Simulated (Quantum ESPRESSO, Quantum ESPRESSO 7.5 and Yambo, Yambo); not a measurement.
# A GW chain in Yambo: HfS2 (P-3m1)

How does a plane-wave GW calculation on HfS2 (P-3m1) run from the first input to the gap?

Program: Quantum ESPRESSO 7.5 and Yambo 5.3.0. Level of theory: PBE and many-body steps on it, plane waves. Results are calculated unless marked as measured.

**The experiments to reproduce.**

- Gap 1.96 eV: fundamental indirect gap, first of three quoted experimental values; bulk crystal (quoted in “Stress-Tuned Optical Transitions in Layered 1T-MX2 (M=Hf, Zr, Sn; X=S, Se) Crystals”, 2022, pmc:9565717).

## Step 1: Starting point

The structure is trigonal, space group P-3m1 (No. 164). Conventional cell: a = 3.640 Å, b = 3.640 Å, c = 6.056 Å, α = 90.00°, β = 90.00°, γ = 120.00°. Hf has 6 S at 2.54 Å nearest. S has 3 Hf at 2.54 Å nearest. Farther neighbours and most contacts between anions are not listed.

The cell and positions are those that the Materials Project relaxed with its own functionals (PBE, PBE+U or r2SCAN), kept fixed. Spin-orbit coupling is left out unless a step names it.

## Step 2: Ground state

This step: Quantum ESPRESSO 7.5; DFT, PBE, plane waves, norm-conserving pseudopotentials.

The ground-state density comes first.

Input file pw.in:

```
&control
  calculation = 'scf'
  prefix = 'x'
  outdir = 'o'
  pseudo_dir = 'pseudo'
/
&system
  ibrav = 0
  nat = 3
  ntyp = 2
  ecutwfc = 50.0
  nbnd = 17
  force_symmorphic = .true.
/
&electrons
  conv_thr = 1e-10
  electron_maxstep = 80
  mixing_beta = 0.5
/
ATOMIC_SPECIES
  Hf 178.49 Hf.upf
  S 32.06 S.upf
CELL_PARAMETERS angstrom
  3.6396641800 0.0000000000 0.0000000000
  -1.8198320900 3.1520416411 0.0000000000
  0.0000000000 0.0000000000 6.0555624700
ATOMIC_POSITIONS crystal
  Hf 0.0000000000 0.0000000000 0.0000000000
  S 0.6666666667 0.3333333333 0.7639520500
  S 0.3333333333 0.6666666667 0.2360479500
K_POINTS automatic
  6 6 4 0 0 0
```

The run is started by

```
> OMP_NUM_THREADS=1 mpirun -n 4 pw.x -nk 4 -in pw.in > pw.out
```

Output:

```text
Program PWSCF v.7.5 starts

     This program is part of the open-source Quantum ESPRESSO suite
     for quantum simulation of materials; please cite
         "P. Giannozzi et al., J. Phys.:Condens. Matter 21 395502 (2009);
         "P. Giannozzi et al., J. Phys.:Condens. Matter 29 465901 (2017);
         "P. Giannozzi et al., J. Chem. Phys. 152 154105 (2020);
     in publications or presentations arising from this work. More details at
     Message from routine setup:
     using ibrav=0 with symmetry is DISCOURAGED, use correct ibrav instead

     G-vector sticks info

     bravais-lattice index     =            0
     lattice parameter (alat)  =       6.8780  a.u.
     unit-cell volume          =     468.8181 (a.u.)^3
     number of atoms/cell      =            3
     number of atomic types    =            2
     number of electrons       =        24.00
     number of Kohn-Sham states=           17
     kinetic-energy cutoff     =      50.0000  Ry
     charge density cutoff     =     200.0000  Ry
     scf convergence threshold =      1.0E-10
     mixing beta               =       0.5000
     number of iterations used =            8  plain     mixing
     Exchange-correlation= PBE
                           (   1   4   3   4   0   0   0)

     celldm(1)=   6.877968  celldm(2)=   0.000000  celldm(3)=   0.000000
     celldm(4)=   0.000000  celldm(5)=   0.000000  celldm(6)=   0.000000

     crystal axes: (cart. coord. in units of alat)
               a(1) = (   1.000000   0.000000   0.000000 )
               a(2) = (  -0.500000   0.866025   0.000000 )
               a(3) = (   0.000000   0.000000   1.663770 )

     reciprocal axes: (cart. coord. in units 2 pi/alat)
               b(1) = (  1.000000  0.577350 -0.000000 )
               b(2) = (  0.000000  1.154701  0.000000 )
               b(3) = (  0.000000 -0.000000  0.601045 )
     Pseudo is Norm-conserving + core correction, Zval = 12.0
     Generated using ONCVPSP code by D. R. Hamann
     Using radial grid of 1656 points,  8 beta functions with:
     Pseudo is Norm-conserving + core correction, Zval =  6.0
     Generated using ONCVPSP code by D. R. Hamann
     Using radial grid of 1146 points,  6 beta functions with:
     Hf               12.00   178.49000     Hf( 1.00)
     S                 6.00    32.06000     S ( 1.00)

     12 Sym. Ops., with inversion, found

   Cartesian axes

     site n.     atom                  positions (alat units)
         1        Hf     tau(   1) = (   0.0000000   0.0000000   0.0000000  )
         2        S      tau(   2) = (   0.5000000   0.2886751   1.2710402  )
         3        S      tau(   3) = (  -0.0000000   0.5773503   0.3927294  )

     number of k points=    24
                       cart. coord. in units 2pi/alat
        k(    1) = (   0.0000000   0.0000000   0.0000000), wk =   0.0138889
        k(    2) = (   0.0000000   0.0000000   0.1502612), wk =   0.0277778
        k(    3) = (   0.0000000   0.0000000  -0.3005224), wk =   0.0138889
        k(    4) = (   0.0000000   0.1924501   0.0000000), wk =   0.0833333
        k(    5) = (   0.0000000   0.1924501   0.1502612), wk =   0.0833333
        k(    6) = (   0.0000000   0.1924501  -0.3005224), wk =   0.0833333
        k(    7) = (   0.0000000   0.3849002   0.0000000), wk =   0.0833333
        k(    8) = (   0.0000000   0.3849002   0.1502612), wk =   0.0833333
        k(    9) = (   0.0000000   0.3849002  -0.3005224), wk =   0.0833333
        k(   10) = (   0.0000000  -0.5773503   0.0000000), wk =   0.0416667
     [... 12 further rows ...]
        k(   23) = (   0.0000000   0.3849002  -0.1502612), wk =   0.0833333
        k(   24) = (  -0.1666667   0.4811252  -0.1502612), wk =   0.1666667

     Dense  grid:    22371 G-vectors     FFT dimensions: (  32,  32,  54)

     Initial potential from superposition of free atoms

     starting charge      23.9981, renormalised to      24.0000
     Starting wfcs are   18 randomized atomic wfcs

     per-process dynamical memory:    24.1 Mb

     Self-consistent Calculation

     iteration #  1     ecut=    50.00 Ry     beta= 0.50

     Threshold (ethr) on eigenvalues was too large:
     Diagonalizing with lowered threshold

     total energy              =    -157.26209290 Ry
     estimated scf accuracy    <       0.21741304 Ry

     iteration #  2     ecut=    50.00 Ry     beta= 0.50

     total energy              =    -157.29874601 Ry
     estimated scf accuracy    <       0.07824951 Ry

     iteration #  3     ecut=    50.00 Ry     beta= 0.50

     total energy              =    -157.31836933 Ry
     estimated scf accuracy    <       0.01083756 Ry

     iteration #  4     ecut=    50.00 Ry     beta= 0.50

     total energy              =    -157.31965083 Ry
     estimated scf accuracy    <       0.00089633 Ry

     iteration #  5     ecut=    50.00 Ry     beta= 0.50

     total energy              =    -157.31975714 Ry
     estimated scf accuracy    <       0.00017359 Ry

     iteration #  6     ecut=    50.00 Ry     beta= 0.50

     total energy              =    -157.31979892 Ry
     estimated scf accuracy    <       0.00000315 Ry

     iteration #  7     ecut=    50.00 Ry     beta= 0.50

     total energy              =    -157.31979927 Ry
     estimated scf accuracy    <       0.00000181 Ry

     iteration #  8     ecut=    50.00 Ry     beta= 0.50

     total energy              =    -157.31979980 Ry
     estimated scf accuracy    <       0.00000018 Ry

     iteration #  9     ecut=    50.00 Ry     beta= 0.50

     total energy              =    -157.31979978 Ry
     estimated scf accuracy    <       0.00000008 Ry

     iteration # 10     ecut=    50.00 Ry     beta= 0.50

     total energy              =    -157.31979980 Ry
     estimated scf accuracy    <          8.1E-10 Ry

     iteration # 11     ecut=    50.00 Ry     beta= 0.50

     End of self-consistent calculation

          k = 0.0000 0.0000 0.0000 (  2791 PWs)   bands (ev):

   -55.2841 -23.9297 -23.8188 -23.8188  -6.2681  -4.6136   2.1850   3.9709
     3.9709   6.6579   6.6814   6.6814   8.7618   8.7618   9.4435  12.2475
    12.3065

          k = 0.0000 0.0000 0.1503 (  2816 PWs)   bands (ev):

   -55.2841 -23.9300 -23.8188 -23.8188  -6.1952  -4.7452   2.5568   3.9837
     3.9837   5.9197   6.6369   6.6369   8.7470   8.7470   9.6114  12.4570
    12.4572

          k = 0.0000 0.0000-0.3005 (  2822 PWs)   bands (ev):

   -55.2841 -23.9299 -23.8189 -23.8189  -6.1092  -4.8875   3.0786   3.9967
     3.9967   5.1284   6.5930   6.5930   8.7320   8.7320   9.6934  12.6195
    12.6195

          k = 0.0000 0.1925 0.0000 (  2783 PWs)   bands (ev):

     [... further k-points ...]

     highest occupied, lowest unoccupied level (ev):     6.6814    7.9204

!    total energy              =    -157.31979980 Ry
     estimated scf accuracy    <          7.9E-11 Ry

     The total energy is the sum of the following terms:
     one-electron contribution =     -59.99590956 Ry
     hartree contribution      =      37.04846607 Ry
     xc contribution           =     -41.25561582 Ry
     ewald contribution        =     -93.11674049 Ry

     convergence has been achieved in  11 iterations

     XML data file, charge density, pseudopotentials, collected wavefunctions

=------------------------------------------------------------------------------=
   JOB DONE.
=------------------------------------------------------------------------------=
```

Run time: 4.8 s. Hardware: 4 MPI ranks of Arm Neoverse V2, shared host; peak memory 0.24 GiB; 19 s of CPU time.

Numbers from this step:

- total energy: -2140.4449 eV
- gap: 1.239 eV
- k of the valence top: 0, 0, 0
- k of the conduction bottom: 0, -0.5, -0.5
- least direct gap: 1.999 eV

The gap is indirect, with the least direct gap 0.76 eV higher.

## Step 3: Bands along the symmetry lines

Levels along a band path, at the cheap level, show where the edges lie and whether the meshes to come will hold them.

Input file pw.in:

```
&control
  calculation = 'bands'
  prefix = 'x'
  outdir = 'o'
  pseudo_dir = 'pseudo'
/
&system
  ibrav = 0
  nat = 3
  ntyp = 2
  ecutwfc = 50.0
  nbnd = 18
  force_symmorphic = .true.
/
&electrons
  conv_thr = 1e-9
  electron_maxstep = 80
  diago_full_acc = .true.
  diago_thr_init = 5e-6
/
ATOMIC_SPECIES
  Hf 178.49 Hf.upf
  S 32.06 S.upf
CELL_PARAMETERS angstrom
  3.6396641800 0.0000000000 0.0000000000
  -1.8198320900 3.1520416411 0.0000000000
  0.0000000000 0.0000000000 6.0555624700
ATOMIC_POSITIONS crystal
  Hf 0.0000000000 0.0000000000 0.0000000000
  S 0.6666666667 0.3333333333 0.7639520500
  S 0.3333333333 0.6666666667 0.2360479500
K_POINTS crystal
  75
  0.00000000 0.00000000 0.00000000 1
  0.06250000 0.00000000 0.00000000 1
  0.12500000 0.00000000 0.00000000 1
  0.18750000 0.00000000 0.00000000 1
  0.25000000 0.00000000 0.00000000 1
  0.31250000 0.00000000 0.00000000 1
  0.37500000 0.00000000 0.00000000 1
  0.43750000 0.00000000 0.00000000 1
  0.50000000 0.00000000 0.00000000 1
  0.47916667 0.04166667 0.00000000 1
  0.45833333 0.08333333 0.00000000 1
  0.43750000 0.12500000 0.00000000 1
  0.41666666 0.16666666 0.00000000 1
  0.39583333 0.20833333 0.00000000 1
  0.37500000 0.25000000 0.00000000 1
  0.35416666 0.29166666 0.00000000 1
  0.33333333 0.33333333 0.00000000 1
  0.29166666 0.29166666 0.00000000 1
  0.25000000 0.25000000 0.00000000 1
  0.20833333 0.20833333 0.00000000 1
  0.16666666 0.16666666 0.00000000 1
  0.12500000 0.12500000 0.00000000 1
  0.08333333 0.08333333 0.00000000 1
  0.04166667 0.04166667 0.00000000 1
  0.00000000 0.00000000 0.00000000 1
  0.00000000 0.00000000 0.06250000 1
  0.00000000 0.00000000 0.12500000 1
  0.00000000 0.00000000 0.18750000 1
  0.00000000 0.00000000 0.25000000 1
  0.00000000 0.00000000 0.31250000 1
  0.00000000 0.00000000 0.37500000 1
  0.00000000 0.00000000 0.43750000 1
  0.00000000 0.00000000 0.50000000 1
  0.06250000 0.00000000 0.50000000 1
  0.12500000 0.00000000 0.50000000 1
  0.18750000 0.00000000 0.50000000 1
  0.25000000 0.00000000 0.50000000 1
  0.31250000 0.00000000 0.50000000 1
  0.37500000 0.00000000 0.50000000 1
  0.43750000 0.00000000 0.50000000 1
  0.50000000 0.00000000 0.50000000 1
  0.47916667 0.04166667 0.50000000 1
  0.45833333 0.08333333 0.50000000 1
  0.43750000 0.12500000 0.50000000 1
  0.41666666 0.16666666 0.50000000 1
  0.39583333 0.20833333 0.50000000 1
  0.37500000 0.25000000 0.50000000 1
  0.35416666 0.29166666 0.50000000 1
  0.33333333 0.33333333 0.50000000 1
  0.29166666 0.29166666 0.50000000 1
  0.25000000 0.25000000 0.50000000 1
  0.20833333 0.20833333 0.50000000 1
  0.16666666 0.16666666 0.50000000 1
  0.12500000 0.12500000 0.50000000 1
  0.08333333 0.08333333 0.50000000 1
  0.04166667 0.04166667 0.50000000 1
  0.00000000 0.00000000 0.50000000 1
  0.50000000 0.00000000 0.50000000 1
  0.50000000 0.00000000 0.43750000 1
  0.50000000 0.00000000 0.37500000 1
  0.50000000 0.00000000 0.31250000 1
  0.50000000 0.00000000 0.25000000 1
  0.50000000 0.00000000 0.18750000 1
  0.50000000 0.00000000 0.12500000 1
  0.50000000 0.00000000 0.06250000 1
  0.50000000 -0.00000000 0.00000000 1
  0.33333333 0.33333333 0.50000000 1
  0.33333333 0.33333333 0.43750000 1
  0.33333333 0.33333333 0.37500000 1
  0.33333333 0.33333333 0.31250000 1
  0.33333333 0.33333333 0.25000000 1
  0.33333333 0.33333333 0.18750000 1
  0.33333333 0.33333333 0.12500000 1
  0.33333333 0.33333333 0.06250000 1
  0.33333333 0.33333333 0.00000000 1
```

Output:

```text
[banner, memory and clock lines left out]
Program PWSCF v.7.5 starts

     Atomic positions and unit cell read from directory:
     o/x.save/

     Message from routine setup:
     using ibrav=0 with symmetry is DISCOURAGED, use correct ibrav instead

     G-vector sticks info

     bravais-lattice index     =            0
     lattice parameter (alat)  =       6.8780  a.u.
     unit-cell volume          =     468.8181 (a.u.)^3
     number of atoms/cell      =            3
     number of atomic types    =            2
     number of electrons       =        24.00
     number of Kohn-Sham states=           18
     kinetic-energy cutoff     =      50.0000  Ry
     charge density cutoff     =     200.0000  Ry
     Exchange-correlation= PBE
                           (   1   4   3   4   0   0   0)

     celldm(1)=   6.877968  celldm(2)=   0.000000  celldm(3)=   0.000000
     celldm(4)=   0.000000  celldm(5)=   0.000000  celldm(6)=   0.000000

     crystal axes: (cart. coord. in units of alat)
               a(1) = (   1.000000   0.000000   0.000000 )
               a(2) = (  -0.500000   0.866025   0.000000 )
               a(3) = (   0.000000   0.000000   1.663770 )

     reciprocal axes: (cart. coord. in units 2 pi/alat)
               b(1) = (  1.000000  0.577350 -0.000000 )
               b(2) = (  0.000000  1.154701  0.000000 )
               b(3) = (  0.000000 -0.000000  0.601045 )
     Pseudo is Norm-conserving + core correction, Zval = 12.0
     Generated using ONCVPSP code by D. R. Hamann
     Using radial grid of 1656 points,  8 beta functions with:
     Pseudo is Norm-conserving + core correction, Zval =  6.0
     Generated using ONCVPSP code by D. R. Hamann
     Using radial grid of 1146 points,  6 beta functions with:
     Hf               12.00   178.49000     Hf( 1.00)
     S                 6.00    32.06000     S ( 1.00)

     12 Sym. Ops., with inversion, found

   Cartesian axes

     site n.     atom                  positions (alat units)
         1        Hf     tau(   1) = (   0.0000000   0.0000000   0.0000000  )
         2        S      tau(   2) = (   0.5000000   0.2886751   1.2710402  )
         3        S      tau(   3) = (  -0.0000000   0.5773503   0.3927294  )

     number of k points=    75
                       cart. coord. in units 2pi/alat
        k(    1) = (   0.0000000   0.0000000   0.0000000), wk =   0.0266667
        k(    2) = (   0.0625000   0.0360844   0.0000000), wk =   0.0266667
        k(    3) = (   0.1250000   0.0721688   0.0000000), wk =   0.0266667
[...]
[... 63 further rows ...]
        k(   74) = (   0.3333333   0.5773503   0.0375653), wk =   0.0266667
        k(   75) = (   0.3333333   0.5773503   0.0000000), wk =   0.0266667

     Dense  grid:    22371 G-vectors     FFT dimensions: (  32,  32,  54)

     The potential is recalculated from file :
     o/x.save/charge-density

     Starting wfcs are   18 randomized atomic wfcs

     Band Structure Calculation

     End of band structure calculation

          k = 0.0000 0.0000 0.0000 (  2791 PWs)   bands (ev):

   -55.2840 -23.9296 -23.8187 -23.8187  -6.2681  -4.6135   2.1850   3.9710
     3.9710   6.6579   6.6814   6.6814   8.7619   8.7619   9.4435  12.2475
    12.3066  12.3066

          k = 0.0625 0.0361 0.0000 (  2795 PWs)   bands (ev):

   -55.2838 -23.9282 -23.8261 -23.8203  -6.2223  -4.6212   2.2398   3.9096
[...]
12.2877  12.4470

          k = 0.1250 0.0722 0.0000 (  2793 PWs)   bands (ev):

[...]
12.2651  12.9792

[...]
k = 0.3333 0.5774 0.0376 (  2826 PWs)   bands (ev):

[...]
12.4768  14.1439

          k = 0.3333 0.5774 0.0000 (  2820 PWs)   bands (ev):

   -55.2771 -23.9497 -23.9497 -23.8879  -4.7261  -4.7261   2.8069   3.2808
     3.2808   4.6971   4.6971   5.1028   9.3607  10.4800  10.4800  12.4589
    12.4589  14.1212

     XML data file, pseudopotentials, collected wavefunctions
```

Run time: 5.1 s. Hardware: 4 MPI ranks; peak memory 0.21 GiB; 20 s of CPU time.

Numbers from this step:

| Property | Result |
| --- | --- |
| gap | 1.202 eV |
| k of the valence top | 0.125, 0, 0 |
| k of the conduction bottom | 0.5, 0, 0.5 |
| least direct gap | 1.997 eV |

The gap is 1.202 eV, −0.037 eV from the run before at this level.

The electronic bands at the labelled points (eV, zero at the top of the highest filled band):

| point | band 9 | band 10 | band 11 | band 12 | band 13 | band 14 | band 15 | band 16 |
| --- | --- | --- | --- | --- | --- | --- | --- | --- |
| Γ | -2.75 | -0.06 | -0.04 | -0.04 | 2.04 | 2.04 | 2.73 | 5.53 |
| halfway | -2.58 | -2.47 | -0.98 | -0.37 | 1.72 | 3.29 | 3.57 | 5.48 |
| M | -2.43 | -2.38 | -1.74 | -1.23 | 1.34 | 4.09 | 4.09 | 6.38 |
| halfway | -2.45 | -2.23 | -2.08 | -1.57 | 2.21 | 3.79 | 3.90 | 5.71 |
| K | -3.44 | -2.02 | -2.02 | -1.62 | 2.64 | 3.76 | 3.76 | 5.74 |
| halfway | -2.97 | -2.31 | -1.59 | -0.48 | 2.30 | 2.84 | 4.04 | 5.00 |
| Γ | -2.75 | -0.06 | -0.04 | -0.04 | 2.04 | 2.04 | 2.73 | 5.53 |
| halfway | -2.73 | -0.80 | -0.08 | -0.08 | 2.03 | 2.03 | 2.89 | 5.74 |
| A | -2.72 | -1.59 | -0.12 | -0.12 | 2.01 | 2.01 | 2.98 | 5.90 |
| halfway | -2.48 | -2.17 | -0.97 | -0.72 | 1.64 | 3.33 | 3.87 | 5.05 |
| L | -2.54 | -2.26 | -1.06 | -0.90 | 1.20 | 4.07 | 4.13 | 5.87 |
| halfway | -2.47 | -2.36 | -1.79 | -1.17 | 1.98 | 3.83 | 3.91 | 5.61 |
| H | -3.58 | -2.01 | -1.75 | -1.75 | 2.81 | 3.47 | 3.47 | 6.24 |
| halfway | -2.54 | -2.00 | -1.65 | -0.70 | 2.49 | 2.54 | 4.17 | 5.20 |
| A | -2.72 | -1.59 | -0.12 | -0.12 | 2.01 | 2.01 | 2.98 | 5.90 |
| jump to L | -2.54 | -2.26 | -1.06 | -0.90 | 1.20 | 4.07 | 4.13 | 5.87 |
| halfway | -2.49 | -2.30 | -1.29 | -1.14 | 1.29 | 4.08 | 4.11 | 5.94 |
| M | -2.43 | -2.38 | -1.74 | -1.23 | 1.34 | 4.09 | 4.09 | 6.38 |
| jump to H | -3.58 | -2.01 | -1.75 | -1.75 | 2.81 | 3.47 | 3.47 | 6.24 |
| halfway | -3.52 | -1.88 | -1.88 | -1.81 | 2.73 | 3.61 | 3.61 | 5.98 |
| K | -3.44 | -2.02 | -2.02 | -1.62 | 2.64 | 3.76 | 3.76 | 5.74 |

(Part 1 of 3 ends here.)

[Paths, hosts, dates, memory and timing lines, banners, echoed tables and standing remarks are left out of the program output.]

[Logs are printed without paths, hosts, clocks, repeated set-up lines and the standing remarks that a program may print on its own settings, such as how far it seeks lower states.]

[Runs of the session that timed out or met a known fault of the program may be left out.]

[Hosts, paths, dates, database ids (printed as entryN), source tags and the programs' standing remarks are cut or masked in the printed files.]
